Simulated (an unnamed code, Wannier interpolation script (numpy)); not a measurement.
**Strain and the Hall conductivities of CuAu**

How sensitive is the Hall response of CuAu to the lattice?

Main program and level: unnamed code; LDA, plane waves, spinors with spin–orbit coupling; Wannier interpolation.

The database entry behind the starting cell is an old determination (1936), so it need not match the best structure at ambient conditions.

## 1. The starting structure

The structure is tetragonal, space group P4/mmm (No. 123). Conventional cell: a = 2.811 Å, b = 2.811 Å, c = 3.685 Å, α = 90.00°, β = 90.00°, γ = 90.00°. Nearest to Cu lie 8 Au at 2.71 Å and 4 Cu at 2.81 Å. Nearest to Au lie 8 Cu at 2.71 Å and 4 Au at 2.81 Å. Farther neighbours are not listed.

The cell is taken from the Crystallography Open Database. 

## 2. The state with spin–orbit coupling, the unnamed code

A spin Hall current needs spin–orbit coupling here, so the states are spinors from the start. The run fixes the density and the energy scale for the windows of the Wannier step. A path through the zone is solved too, as a test for the model.

input.yaml reads:

```yaml
crystal:
  lattice:
    - [2.8107494552, 0.0, 0.0]
    - [0.0, 2.8107494552, 0.0]
    - [0.0, 0.0, 3.685]
  atoms:
    - { symbol: Cu, position: [0.5, 0.5, 0.5] }
    - { symbol: Au, position: [0.0, 0.0, 0.0] }
kpoints:
  mp_grid: { grid: [7, 7, 6] }
  band_path:
    path:
      - [0.0, 0.0, 0.0]
      - [0.0, 0.5, 0.0]
      - [0.5, 0.5, 0.0]
      - [0.0, 0.0, 0.0]
      - [0.0, 0.0, 0.5]
      - [0.0, 0.5, 0.5]
    npoints: 15
scf:
  occupations: { method: fermi_dirac, width: 0.05 }
  n_extra_bands: 16
  max_iter: 120
hamiltonian:
  xc: lda
magnetization:
  noncollinear: true
  spin_orbit: true
output:
  write_bands: true
  eigenvalues: true
checkpoint:
  write: ck
```

Command:

```console
$ dft run input.yaml --threads 4 --pin off --max-ram 9216MiB --backend cpu --events-out ev --progress --plain --runs-dir out
```

Numbers of over 12 decimals in the logs are rounded to 6 here.

Log:

```text
scf.n_extra_bands = 16 over 38 filled bands (N_el = 38.0): the run solves 54 bands
Engine: dft, x86_64-unknown-linux-gnu
Pseudopotentials: kind: paw_fr
Pseudopotential: Cu, paw_fr, valence charge 19, recommended cutoff 420 eV (normal), Cu.paw#standard-fr
Pseudopotential: Au, paw_fr, valence charge 19, recommended cutoff 420 eV (normal), Au.paw#standard-fr
Functional definition: SPW92
[...]
k-point 0: bands = [... 34 lower, 17.0032, 17.0032, 17.4047, 17.4047, 20.5028, 20.5028, 26.5572, 26.5572, ... 12 higher]
  k-point 1: bands = [... 34 lower, 16.7850, 16.7850, 17.2015, 17.2015, 18.8394, 18.8394, 28.3214, 28.3214, ... 12 higher]
  k-point 2: bands = [... 34 lower, 16.5300, 16.5300, 16.7242, 16.7242, 16.8085, 16.8085, 30.2271, 30.2271, ... 12 higher]
  k-point 39: bands = [... 34 lower, 16.9036, 16.9036, 21.6958, 21.6958, 22.8642, 22.8642, 24.2156, 24.2156, ... 12 higher]
[key lines of the parts left out:]
SCF converged after 9 iterations
Magnetization: |M| = 0.0000 μB,  M = (+0.0000, +0.0000, +0.0000) μB
Free energy (F): -19457.170063 eV
Fermi energy:    18.798388 eV
```

The job ended after 4.9 s (4 threads of Intel Xeon Platinum 8488C (Sapphire Rapids), shared host; peak memory 0.58 GiB).

This step gave:

| Item | Value |
| --- | --- |
| Fermi energy | 18.80 eV |

The run, held to time reversal, converged; its Fermi energy lies at 18.80 eV on this program's zero.

## 3. Overlaps and projections

Hall sums need up to millions of k-points, far too many to solve directly. Wannier functions carry the Hamiltonian from a coarse mesh to any point. States in the frozen window are kept exactly on the mesh, and the wide outer window gives the s and p orbitals states to project on.

Trial orbitals: Cu 4s, Cu 4p, Cu 3d, Au 6s, Au 6p and Au 5d (36 spinor functions). The windows are counted from the Fermi energy of the run before: outer to 41.7 eV above it, frozen to 3.0 eV.

input.yaml, the sections that differ from step 2:

```yaml
kpoints:
  mp_grid: { grid: [7, 7, 6] }
checkpoint:
  read: ck
output:
  wannier:
    kmesh: [5, 5, 4]
    projections:
      - { species: Cu, l: s, shell: 4 }
      - { species: Cu, l: p, shell: 4 }
      - { species: Cu, l: d, shell: 3 }
      - { species: Au, l: s, shell: 6 }
      - { species: Au, l: p, shell: 6 }
      - { species: Au, l: d, shell: 5 }
    seedname: w
    disentanglement: { window: [8.59, 60.53], frozen_window: [8.59, 21.8] }
# crystal, scf, hamiltonian, magnetization: as in step 2
```

Log:

```text
Cu: the file doesn't list 4p, so it is added from the neutral free atom; the dataset's partial waves leave at most 7.2e-4 of an orbital's norm unspanned inside its sphere
Au: the file doesn't list 6p, so it is added from the neutral free atom; the dataset's partial waves leave at most 1.8e-2 of an orbital's norm unspanned inside its sphere
[...]
Crystal: 2 atoms, lattice volume = 29.113 Å³
[...]
k-point 0: bands = [... 34 lower, 17.0032, 17.0032, 17.4047, 17.4047, 20.5028, 20.5028, 26.5571, 26.5571, ... 12 higher]
  k-point 1: bands = [... 34 lower, 16.7849, 16.7849, 17.2015, 17.2015, 18.8394, 18.8394, 28.3214, 28.3214, ... 12 higher]
  k-point 2: bands = [... 34 lower, 16.5300, 16.5300, 16.7241, 16.7241, 16.8085, 16.8085, 30.2271, 30.2271, ... 12 higher]
  k-point 39: bands = [... 34 lower, 16.9036, 16.9036, 21.6958, 21.6958, 22.8642, 22.8642, 24.2156, 24.2156, ... 12 higher]
[key lines of the parts left out:]
SCF converged after 3 iterations
Magnetization: |M| = 0.0000 μB,  M = (+0.0000, +0.0000, +0.0000) μB
Free energy (F): -19457.170063 eV
Fermi energy:    18.798365 eV
```

It took 14 s on 4 threads; peak memory 0.87 GiB.

The run wrote the overlaps, projections and energies for the next step.

## 4. Sums over the zone

Now the model is summed over the zone. Several meshes show the convergence; the finer ones use the symmetry of the state to skip equivalent points.

A script picks the subspace from the projections, lowers the spread by a short descent, and takes spin and orbital operators from the orthonormalised projections. Pairs of states closer than 0.02 eV are damped in the spin and orbital sums (the key broadening serves the optics alone). Meshes are rounded to multiples of the Wannier mesh, and the results are averaged over the point group, which imposes its zeros and equalities. The tops of the windows are set anew from the energies on the Wannier mesh. 

berry.in reads:

```
seed = w
model = projections
fermi_energy = 18.79839
temperature = 300
threads = 4
electrons = 22
meshes = 20 20 16  40 40 32  65 65 52
reduce_mesh = true
outer_window = 8.59 59.01
frozen_window = 8.59 21.80
subspace_iterations = 15
spread_steps = 150
start = atomic
broadening = 0.2
bands_file = bands.tsv
path = 0 0 0  0 0.5 0  0.5 0.5 0  0 0 0  0 0 0.5  0 0.5 0.5
check_window = 1.5
```

Command:

```console
$ python berry.py berry.in
```

Log:

```text
Wannier interpolation of Berry-phase quantities

 bands 88, functions 36, k-points 100 (5 5 4), neighbours 6
 states in the outer window: 62 to 70; frozen: 22 to 24
 subspace: Omega_I = 22.8665 A^2 after 15 iterations; least singular value of the projections 8.80e-02; spread descent 150 steps; share on the trial orbitals 0.9909
 total spread 28.9554 A^2
   n      centre (A)                     spread (A^2)
   1    0.8657    1.1188    1.8425     0.8986
   2    1.9826    1.4421    1.8438     0.8276
   3    1.4049    1.3962    1.2876     0.8439
   4    1.4071    1.4094    2.3955     0.8435
   5    2.0027    1.2427    1.8371     0.8713
   6    0.8234    1.4045    1.8484     0.8285
[...]
sums are averaged over 32 operations of the point group (16 with time reversal)
 Fermi level of the model for 22 electrons at 300 K: 18.5845 eV (-214 meV from the typed one)

 bands on the path within 1.5 eV of the Fermi level: miss against the run's own, r.m.s. 34.4 meV, largest 108 meV (424 levels)
 model ready after 29 s

 anomalous Hall conductivity at the Fermi level (S/cm)
   mesh            T = 0: yz          zx          xy    |  T: yz          zx          xy       seconds   points summed
   20   20   16          0.0         0.0         0.0  |         0.0         0.0         0.0       8.5      6400
   40   40   32          0.0         0.0         0.0  |         0.0         0.0         0.0       6.1      7500
   65   65   52          0.0         0.0         0.0  |         0.0         0.0         0.0      15.4     19600
 mesh 20 20 16: spin Hall z:xy x:yz y:zx     180.5     243.1     214.2; orbital    -575.8    -913.6     -55.9; Nernst   0.000   0.000   0.000
 mesh 40 40 32: spin Hall z:xy x:yz y:zx     167.1     214.4     211.8; orbital    -563.5    -923.9      -8.2; Nernst   0.000   0.000   0.000
 mesh 65 65 52: spin Hall z:xy x:yz y:zx     196.4     220.6     212.5; orbital    -591.2    -924.5    -140.6; Nernst   0.000   0.000   0.000
 largest part removed by the averaging on the shifted mesh 20 20 16 (noise of model and mesh): ahc 8, shc 42, ohc 356

 at the Fermi level, T = 300 K: states below 22.000, density of states 0.643 /eV a cell
[...]
plasma energies xx yy zz (eV):    7.532    7.532    8.007
[...]
spin Hall conductivity ((hbar/e) S/cm); rows current, columns field
   x         0.0        0.0        0.0
             0.0        0.0      220.6
             0.0     -212.5        0.0
   y         0.0        0.0     -220.6
             0.0        0.0        0.0
           212.5        0.0        0.0
   z         0.0      196.4        0.0
          -196.4        0.0        0.0
             0.0        0.0        0.0
 orbital (atom-centred) Hall conductivity ((hbar/e) S/cm); rows current, columns field
   x         0.0        0.0        0.0
             0.0        0.0     -924.5
             0.0      140.6        0.0
   y         0.0        0.0      924.5
             0.0        0.0        0.0
          -140.6        0.0        0.0
   z         0.0     -591.2        0.0
           591.2        0.0        0.0
             0.0        0.0        0.0
[...]
done after 59 s
```

Elapsed: 59 s, on 4 threads; peak memory 0.43 GiB.

Counting electrons on the dense mesh moves the Fermi energy by -214 meV from the typed one; the mesh and smearing of the self-consistent run and the miss of the model all enter. All sums of the script use the moved value.

The model follows the run's bands within 1.5 eV of the Fermi energy to 34 meV r.m.s. and 108 meV at worst, inside the 50 and 400 meV that were set as limits.

On the meshes from coarse to fine the spin Hall component z:xy at 300 K reads 180, 167 and 196 (hbar/e) S/cm. The last step changes it by about 15 %, so the sum is not converged.

T = 300 K, mesh [65, 65, 52]. Spin Hall conductivity against shift of the Fermi energy, zero at the neutral filling; values in (hbar/e) S/cm:

| shift of the Fermi energy (eV) | z:xy | x:yz | y:zx |
| --- | --- | --- | --- |
| -1.50 | 1644 | 1434 | 1530 |
| -1.35 | 988 | 908 | 993 |
| -1.20 | 736 | 635 | 649 |
| -1.05 | 605 | 537 | 494 |
| -0.95 | 548 | 473 | 430 |
| -0.80 | 495 | 386 | 347 |
| -0.65 | 452 | 327 | 290 |
| -0.50 | 409 | 281 | 248 |
| -0.35 | 362 | 250 | 219 |
| -0.20 | 306 | 231 | 207 |
| -0.05 | 228 | 221 | 211 |
| 0.00 | 196 | 221 | 212 |
| 0.05 | 163 | 222 | 217 |
| 0.20 | 72.2 | 216 | 229 |
| 0.35 | 40.7 | 209 | 233 |
| 0.50 | 56.6 | 206 | 236 |
| 0.65 | 84.2 | 208 | 240 |
| 0.80 | 112 | 211 | 235 |
| 0.95 | 131 | 216 | 234 |
| 1.05 | 140 | 212 | 227 |
| 1.20 | 149 | 208 | 220 |
| 1.35 | 152 | 197 | 209 |
| 1.50 | 152 | 186 | 194 |

## 5. The state with spin–orbit coupling, the unnamed code

The cell is changed (volume strain +0.060, counted from the unstrained cell), and the chain is run anew.

The cell differs from the one that the last finished run ended in (a 2.811 → 2.866 Å, b 2.811 → 2.866 Å, c 3.685 → 3.757 Å).

input.yaml, the sections that differ from step 3:

```yaml
crystal:
  lattice:
    - [2.86587619, 0.0, 0.0]
    - [0.0, 2.86587619, 0.0]
    - [0.0, 0.0, 3.75727325]
  atoms:
    - { symbol: Cu, position: [0.5, 0.5, 0.5] }
    - { symbol: Au, position: [0.0, 0.0, 0.0] }
kpoints:
  mp_grid: { grid: [7, 7, 6] }
  band_path:
    path:
      - [0.0, 0.0, 0.0]
      - [0.0, 0.5, 0.0]
      - [0.5, 0.5, 0.0]
      - [0.0, 0.0, 0.0]
      - [0.0, 0.0, 0.5]
      - [0.0, 0.5, 0.5]
    npoints: 15
output:
  write_bands: true
  eigenvalues: true
checkpoint:
  write: ck
# scf, hamiltonian, magnetization: as in step 3
```

Command:

```console
$ dft run input.yaml --threads 4 --pin off --max-ram 9216MiB --backend cpu --events-out ev --progress --plain --runs-dir out
```

Log:

```text
[...]
Crystal: 2 atoms, lattice volume = 30.859 Å³
Basis set: ecut = 420 eV, 609 PW (Γ)
Bands: 54, of which v1, the nominal top of the filled ones, is band 38 counted from 1 (37 counted from 0)
Symmetry: 16 space group operations + 16 with time reversal
[...]
k-points: 40 of 294
Projection manifold: j_resolved (fully-relativistic pseudo-atomic orbitals)
[...]
k-point 0: bands = [... 34 lower, 15.6346, 15.6346, 16.0183, 16.0183, 19.1658, 19.1658, 24.6133, 24.6133, ... 12 higher]
  k-point 1: bands = [... 34 lower, 15.4436, 15.4436, 15.8379, 15.8379, 17.4963, 17.4963, 26.5264, 26.5264, ... 12 higher]
  k-point 2: bands = [... 34 lower, 15.2320, 15.2320, 15.4367, 15.4367, 15.4871, 15.4871, 28.4492, 28.4492, ... 12 higher]
  k-point 39: bands = [... 34 lower, 15.5758, 15.5758, 20.1224, 20.1224, 21.2510, 21.2510, 22.5873, 22.5873, ... 12 higher]
[key lines of the parts left out:]
SCF converged after 9 iterations
Magnetization: |M| = 0.0000 μB,  M = (+0.0000, +0.0000, +0.0000) μB
Free energy (F): -19457.021024 eV
Fermi energy:    17.396129 eV
```

Run time: 7.6 s. Hardware: 4 threads; peak memory 0.59 GiB.

This step gave:

```
Fermi energy : 17.40 eV
```

The run, held to time reversal, converged; its Fermi energy lies at 17.40 eV on this program's zero.

## 6. Overlaps and projections

The Wannier step is made anew for this run.

Trial orbitals: Cu 4s, Cu 4p, Cu 3d, Au 6s, Au 6p and Au 5d (36 spinor functions). The windows are counted from the Fermi energy of the run before: outer to 40.1 eV above it, frozen to 3.0 eV.

input.yaml, the sections that differ from step 5:

```yaml
kpoints:
  mp_grid: { grid: [7, 7, 6] }
checkpoint:
  read: ck
output:
  wannier:
    kmesh: [5, 5, 4]
    projections:
      - { species: Cu, l: s, shell: 4 }
      - { species: Cu, l: p, shell: 4 }
      - { species: Cu, l: d, shell: 3 }
      - { species: Au, l: s, shell: 6 }
      - { species: Au, l: p, shell: 6 }
      - { species: Au, l: d, shell: 5 }
    seedname: w
    disentanglement: { window: [7.72, 57.54], frozen_window: [7.72, 20.4] }
# crystal, scf, hamiltonian, magnetization: as in step 5
```

Log:

```text
[...]
Crystal: 2 atoms, lattice volume = 30.859 Å³
Basis set: ecut = 420 eV, 609 PW (Γ)
Bands: 54, of which v1, the nominal top of the filled ones, is band 38 counted from 1 (37 counted from 0)
Symmetry: 16 space group operations + 16 with time reversal
[...]
k-points: 40 of 294
Projection manifold: j_resolved (fully-relativistic pseudo-atomic orbitals)
[...]
k-point 0: bands = [... 34 lower, 15.6346, 15.6346, 16.0183, 16.0183, 19.1658, 19.1658, 24.6132, 24.6132, ... 12 higher]
  k-point 1: bands = [... 34 lower, 15.4435, 15.4435, 15.8378, 15.8378, 17.4963, 17.4963, 26.5264, 26.5264, ... 12 higher]
  k-point 2: bands = [... 34 lower, 15.2319, 15.2319, 15.4367, 15.4367, 15.4871, 15.4871, 28.4492, 28.4492, ... 12 higher]
  k-point 39: bands = [... 34 lower, 15.5757, 15.5757, 20.1224, 20.1224, 21.2510, 21.2510, 22.5872, 22.5872, ... 12 higher]
[key lines of the parts left out:]
SCF converged after 3 iterations
Magnetization: |M| = 0.0000 μB,  M = (+0.0000, +0.0000, +0.0000) μB
Free energy (F): -19457.021024 eV
Fermi energy:    17.396092 eV
```

Wall time 15 s (4 threads); peak memory 0.87 GiB; 44 s of CPU time.

The run wrote the overlaps, projections and energies for the next step.

## 7. Interpolation on dense meshes

The script again builds its own model from the overlaps and sums it.

berry.in reads:

```
seed = w
model = projections
fermi_energy = 17.39613
temperature = 300
threads = 4
electrons = 22
meshes = 20 20 16  50 50 40  70 70 56
reduce_mesh = true
outer_window = 7.72 56.05
frozen_window = 7.72 20.40
subspace_iterations = 15
spread_steps = 150
start = atomic
l_leaves_out = 2 5  # p shells of the metals
broadening = 0.05
bands_file = bands.tsv
path = 0 0 0  0 0.5 0  0.5 0.5 0  0 0 0  0 0 0.5  0 0.5 0.5
check_window = 1.5
```

Command:

```console
$ python berry.py berry.in
```

Log:

```text
Wannier interpolation of Berry-phase quantities

 bands 88, functions 36, k-points 100 (5 5 4), neighbours 6
 states in the outer window: 62 to 70; frozen: 22 to 24
 subspace: Omega_I = 23.2379 A^2 after 15 iterations; least singular value of the projections 9.36e-02; spread descent 58 steps; share on the trial orbitals 0.9908
 total spread 38.0366 A^2
   n      centre (A)                     spread (A^2)
   1    1.4329    1.4328    1.8786     1.3715
   2    1.4327    1.4327    1.8786     1.3715
   3    1.4329    1.4329    1.8787     1.5912
   4    1.4329    1.4329    1.8786     1.5912
   5    1.4330    1.4329    1.8786     1.5676
   6    1.4332    1.4329    1.8786     1.5676
[...]
sums are averaged over 32 operations of the point group (16 with time reversal)
 Fermi level of the model for 22 electrons at 300 K: 17.1601 eV (-236 meV from the typed one)

 bands on the path within 1.5 eV of the Fermi level: miss against the run's own, r.m.s. 31.0 meV, largest 121 meV (476 levels)
 model ready after 18 s

 anomalous Hall conductivity at the Fermi level (S/cm)
   mesh            T = 0: yz          zx          xy    |  T: yz          zx          xy       seconds   points summed
   20   20   16          0.0         0.0         0.0  |         0.0         0.0         0.0       7.7      6400
   50   50   40          0.0         0.0         0.0  |         0.0         0.0         0.0      10.0     12600
   70   70   56          0.0         0.0         0.0  |         0.0         0.0         0.0      24.0     28800
 mesh 20 20 16: spin Hall z:xy x:yz y:zx     227.7     263.9     228.0; orbital     605.1      45.9     685.1; Nernst   0.000   0.000   0.000
 mesh 50 50 40: spin Hall z:xy x:yz y:zx     217.5     263.0     227.1; orbital     605.3      42.9     697.4; Nernst   0.000   0.000   0.000
 mesh 70 70 56: spin Hall z:xy x:yz y:zx     229.1     264.7     230.0; orbital     581.6      44.4     645.4; Nernst   0.000   0.000   0.000
 largest part removed by the averaging on the shifted mesh 20 20 16 (noise of model and mesh): ahc 0, shc 50, ohc 329

 at the Fermi level, T = 300 K: states below 22.000, density of states 0.665 /eV a cell
[...]
plasma energies xx yy zz (eV):    7.699    7.699    7.739
[...]
spin Hall conductivity ((hbar/e) S/cm); rows current, columns field
   x         0.0        0.0        0.0
             0.0        0.0      264.7
             0.0     -230.0        0.0
   y         0.0        0.0     -264.7
             0.0        0.0        0.0
           230.0        0.0        0.0
   z         0.0      229.1        0.0
          -229.1        0.0        0.0
             0.0        0.0        0.0
 orbital (atom-centred) Hall conductivity ((hbar/e) S/cm); rows current, columns field
   x         0.0        0.0        0.0
             0.0        0.0       44.4
             0.0     -645.4        0.0
   y         0.0        0.0      -44.4
             0.0        0.0        0.0
           645.4        0.0        0.0
   z         0.0      581.6        0.0
          -581.6        0.0        0.0
             0.0        0.0        0.0
[...]
done after 59 s
```

It took 60 s on 4 threads; peak memory 0.43 GiB.

Counting electrons on the dense mesh moves the Fermi energy by -236 meV from the typed one; the mesh and smearing of the self-consistent run and the miss of the model all enter. All sums of the script use the moved value.

The model follows the run's bands within 1.5 eV of the Fermi energy to 31 meV r.m.s. and 121 meV at worst, inside the 50 and 400 meV that were set as limits.

On the meshes from coarse to fine the spin Hall component z:xy at 300 K reads 228, 218 and 229 (hbar/e) S/cm. The last step changes it by about 5 %.

(Continued in part 2 of 2.)

[Logs and program files are shortened in this print: banners, set-up blocks, solver, clock and traceback lines can be left out without a mark of their own.]

[Logs are printed without paths, hosts, clocks, repeated set-up lines and the standing remarks that a program may print on its own settings, such as how far it seeks lower states.]

[Hosts, paths, dates, database ids (printed as entryN), source tags and the programs' standing remarks are cut or masked in the printed files.]

[Where a cell is said to come from a database of computed structures, the database is the Materials Project.]

[Lattice constants of own cells that a recipe calls measured were typed without a cited source.]
